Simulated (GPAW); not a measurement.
# Monolayer T-TaS2, strain -4 %: surface electronic structure, part 3 of 3

How far below the vacuum do the levels of monolayer T-TaS2, strain -4 % lie, and where along the normal do they sit? The plain 1×1 cell leaves out the charge-density wave that the real sheet forms. Spin–orbit coupling is left out of the bands unless a step names it.

GPAW 26.7.0; DFT, PBEsol, PAW datasets of GPAW, plane waves, scalar-relativistic.

So far, work function, upper face (eV): step 2 (relaxation) 5.05.

## 3. Bands by layer (continued)

A(k,E), top over k along the path and E. Zero: Fermi level.

Ten even steps from '_' (0.01 eV⁻¹) to '@' (3.15 eV⁻¹), each cell a mean:
```
..::________..::__::--**%%##==--------++..______..--....::..
____::::....::--++==--..__..----::::::________::........____
____....::--______________________________....____....______
____________..__________________________::..________....____
..____________....________________..::--______________..::..
==--..__________..::__________::--::..____________________==
____::==--::::::::----..__..----..______________________..__
__________..::........------..________________________::____
________________......==@@**::::::________________..::______
____________________::==__==--..__..::..________....________
________________..--==______::::::::..--========..__________
__________..----::--..________::----::::::......::__________
______..--::__::**----..__..----::..==--..______::::________
__..==::__::++++......::--::....++--::..------::::--==--..__
@@**--::++==..::::....------::____::__::::----::--::====##@@
__--++##==__....__..::______::..__....__..--..____..--==..__
__::::____--::__::..____________::::==--..__::----::..::::__
##==--::--**==--____________________..::----------------==##
--------::______::______________::....::..______________----
__________________..::::..::::..________::..________..::____
____________________________________________--::----..______
____________________________________________________________
```
Columns: k along the path (Å⁻¹) from 0 to 3.08; rows upwards: E (eV) from -7.7 to 4.59.

A(k,E), middle over k along the path and E. Zero: Fermi level.

Values in eV⁻¹, 12 rows by 16 columns, each cell a mean:
```
0.4 1.0 0.7 0.5 0.8 0.9 0.9 0.9 0.7 0.8 0.6 0.1 0.7 0.8 0.6 0.5
0.5 0.9 1.4 0.9 0.1 0.1 0.0 0.0 0.3 0.1 0.5 2.0 1.7 1.9 1.5 0.2
1.8 0.1 0.0 0.4 0.8 0.0 0.0 0.0 0.3 1.2 1.6 0.1 0.0 0.1 0.7 2.2
0.8 1.5 1.3 0.7 0.8 1.3 1.0 1.3 1.1 0.3 0.0 0.0 0.0 0.0 0.3 0.6
0.0 0.0 0.1 0.6 0.7 0.5 1.6 0.9 0.6 0.3 0.0 0.0 0.0 0.3 0.5 0.0
0.0 0.0 0.0 0.0 0.1 0.4 0.1 0.3 0.4 0.6 0.8 0.7 0.5 0.3 0.0 0.0
0.0 0.0 0.1 0.2 0.5 0.4 0.1 0.3 0.4 0.3 0.2 0.1 0.2 0.2 0.0 0.0
0.6 0.4 0.3 0.7 0.7 0.7 1.4 1.0 0.8 0.6 0.5 0.6 0.6 0.5 0.4 0.5
0.5 0.9 0.9 0.3 0.3 0.6 0.2 0.5 0.5 0.2 0.4 0.6 0.7 0.8 0.9 0.6
0.7 0.5 0.7 1.2 0.6 0.0 0.0 0.0 0.2 1.0 0.6 0.3 0.2 0.2 0.3 0.7
0.1 0.2 0.1 0.0 0.6 0.7 0.7 0.7 0.7 0.2 0.4 0.3 0.0 0.1 0.3 0.2
0.0 0.0 0.0 0.0 0.0 0.0 0.1 0.0 0.0 0.0 0.0 0.1 0.4 0.3 0.0 0.0
```
Columns: k along the path (Å⁻¹) from 0 to 3.08; rows upwards: E (eV) from -7.7 to 4.59.

Peaks of A(k,E) at the labelled points: for each region the eleven nearest the zero at most, each over 6 % of that point's highest, and the highest may be left out; weight and spread sum the levels within three half widths or 0.3 eV, so near peaks share levels. Peaks of the spectral function, the first 40 of 62 rows:

```tsv
point	weight on	E (eV)	A (1/eV)	weight near the peak	rms spread of levels (eV)
K	total	-5.5	15.95	6	0.06
K	total	-5.38	26.39	6	0.06
K	total	-3.6	30.9	6	0.029
K	total	1.64	25.59	4	0
K	total	2.16	12.98	2	0.001
K	top	-5.52	5.527	1.964	0.061
K	top	-5.38	8.299	1.964	0.061
K	top	-3.6	9.832	2.032	0.03
K	top	1.64	5.622	0.881	0
K	top	2.16	1.008	0.15	0.001
K	middle	-5.38	4.377	0.843	0.05
K	middle	-3.6	7.259	1.181	0.011
K	middle	1.64	11.42	1.781	0
K	middle	2.16	8.432	1.308	0.001
Γ	total	-6.56	12.74	2	0
Γ	total	-3.34	24.71	4	0
Γ	total	-2.86	13	2	0
Γ	total	-0.16	26.5	6	0.084
Γ	total	0.02	14.98	6	0.084
Γ	total	0.44	25.73	4	0
Γ	total	4.26	25.37	4	0
Γ	total	4.62	13.63	4	0.1
Γ	top	-6.56	3.086	0.484	0
Γ	top	-3.34	4.986	0.804	0
Γ	top	-2.86	4.227	0.656	0
Γ	top	-0.16	10.71	2.208	0.077
Γ	top	0.02	4.409	2.208	0.077
Γ	top	0.44	2.87	0.433	0
Γ	top	4.26	8.741	1.379	0
Γ	top	4.62	4.35	1.361	0.1
Γ	middle	-6.56	5.446	0.855	0
Γ	middle	-3.34	9.774	1.589	0
Γ	middle	-2.86	1.769	0.26	0
Γ	middle	-0.16	1.272	0.601	0.077
Γ	middle	0.02	3.13	0.601	0.077
Γ	middle	0.44	13.75	2.161	0
Γ	middle	4.26	6.196	0.988	0
M	total	-7	12.55	2	0
M	total	-5.04	12.77	2	0
M	total	-4.54	12.62	2	0
```

From the Fermi level. Table of planar mean, electrostatic potential by z:

```tsv
z (Å)	planar mean, electrostatic potential (eV)
0	5.11
1	5.11
2	5.11
3	5.11
4	5.11
5	5.08
6	4.49
7	-8.24
8	-6.63
9	-22.7
10	-7.18
11	-6.02
12	4.61
13	5.09
14	5.11
15	5.11
16	5.11
17	5.11
```

The DOS has structure finer than the step of the table below, so its rows give means over 1 eV, whole bins alone (the curve runs from -16.1 to 5.25 eV). Peaks (eV: height): -13.2: 4.45, -5.2: 4.60, -3.6: 4.00, -3.2: 3.30, -2.8: 3.40, -2.4: 3.84, 3.8: 3.94.

The DOS by E, zero at the Fermi level; means over each step:

```tsv
E (eV)	DOS (states/eV/cell)
-15	0.187
-14	0.626
-13	2.83
-12	0.353
-11	0
-10	0
-9	0
-8	0
-7	0.376
-6	1.35
-5	2.53
-4	2.90
-3	2.64
-2	1.75
-1	0.954
0	1.24
1	1.32
2	1.16
3	1.39
4	2.66
```

Electrostatic potential energy averaged over the atom's compensation charge by atom:

```tsv
atom	electrostatic potential energy averaged over the atom's compensation charge (eV)
S1	-188
Ta2	-93
S3	-188
```

States with weight above 0.08 nearest the zero at K of the zone, within the window kept, -7.0 to 4.7 eV (levels that the program groups as degenerate share a row):

```tsv
E (eV)	weight, total	weight, top	weight, middle	spin
-5.39	2.00	0.62	0.34	down
-5.39	2.00	0.62	0.34	up
-3.61	2.00	0.58	0.57	down
-3.61	2.00	0.58	0.57	up
-3.55	1.00	0.43	0.02	down
-3.54	1.00	0.43	0.02	up
1.64	2.00	0.44	0.89	down
1.64	2.00	0.44	0.89	up
2.16	1.00	0.07	0.65	down
2.16	1.00	0.07	0.65	up
```

States with weight above 0.08 nearest the zero at Γ of the zone, within the window kept, -7.0 to 4.7 eV (levels that the program groups as degenerate share a row):

```tsv
E (eV)	weight, total	weight, top	weight, middle	spin
-3.33	2.00	0.40	0.79	down
-3.33	2.00	0.40	0.79	up
-2.86	1.00	0.33	0.13	down
-2.86	1.00	0.33	0.13	up
-0.16	2.00	0.82	0.08	down
-0.16	2.00	0.82	0.08	up
0.02	1.00	0.28	0.23	down
0.02	1.00	0.28	0.23	up
0.44	2.00	0.22	1.08	down
0.44	2.00	0.22	1.08	up
```

States with weight above 0.08 nearest the zero at M of the zone, within the window kept, -7.0 to 4.7 eV (levels that the program groups as degenerate share a row):

```tsv
E (eV)	weight, total	weight, top	weight, middle	spin
-3.57	1.00	0.29	0.18	down
-3.57	1.00	0.29	0.18	up
-2.75	1.00	0.32	0.21	down
-2.75	1.00	0.32	0.21	up
-1.50	1.00	0.40	0.06	down
-1.50	1.00	0.40	0.06	up
-1.38	1.00	0.24	0.32	down
-1.38	1.00	0.24	0.32	up
3.30	1.00	0.02	0.85	down
3.30	1.00	0.02	0.85	up
```

The largest force component on a free atom is 0.123 eV/Å, so the geometry isn't quite at rest for these settings. The work function differs by 0.06 eV from that of the relaxation's coarser mesh, a measure of the mesh error. The starting moments died away, so the state found is non-magnetic.

## 4. What came out

| Item | Value |
| --- | --- |
| work function | 5.11 eV |

What this shows: The Fermi level of monolayer T-TaS2, strain -4 % lies 5.11 eV below the vacuum. This material forms a charge-density wave below an ordering temperature, which the 1×1 cell can't hold. The k-mesh is coarse for a metal, so the DOS at the Fermi level and fine peaks carry mesh artefacts. The strain counts from the parent's lattice, not from this functional's own. Small or evenly spaced maxima in the DOS and spectra can be ripples of the k-mesh. Spin–orbit coupling is left out, which matters for the heavy atoms here.

Wall times of the underlying runs (GPAW, PBEsol, TaS2, 3 atoms, cutoff 420 eV), all on 4 MPI ranks of Arm Neoverse V2, shared host:

| run | k-mesh | wall time |
| --- | --- | --- |
| relaxation | 6×6×1 | 40 s |
| SCF and bands | 12×12×1 | 74 s |

[Logs are printed without paths, hosts, clocks, repeated set-up lines and the standing remarks that a program may print on its own settings, such as how far it seeks lower states.]

[Hosts, paths, dates, database ids (printed as entryN), source tags and the programs' standing remarks are cut or masked in the printed files.]

[Maps of the electrostatic potential energy from the unnamed code leave out the sawtooth potential of an applied field or a dipole correction, so their vacuum need not be flat; work functions include it.]
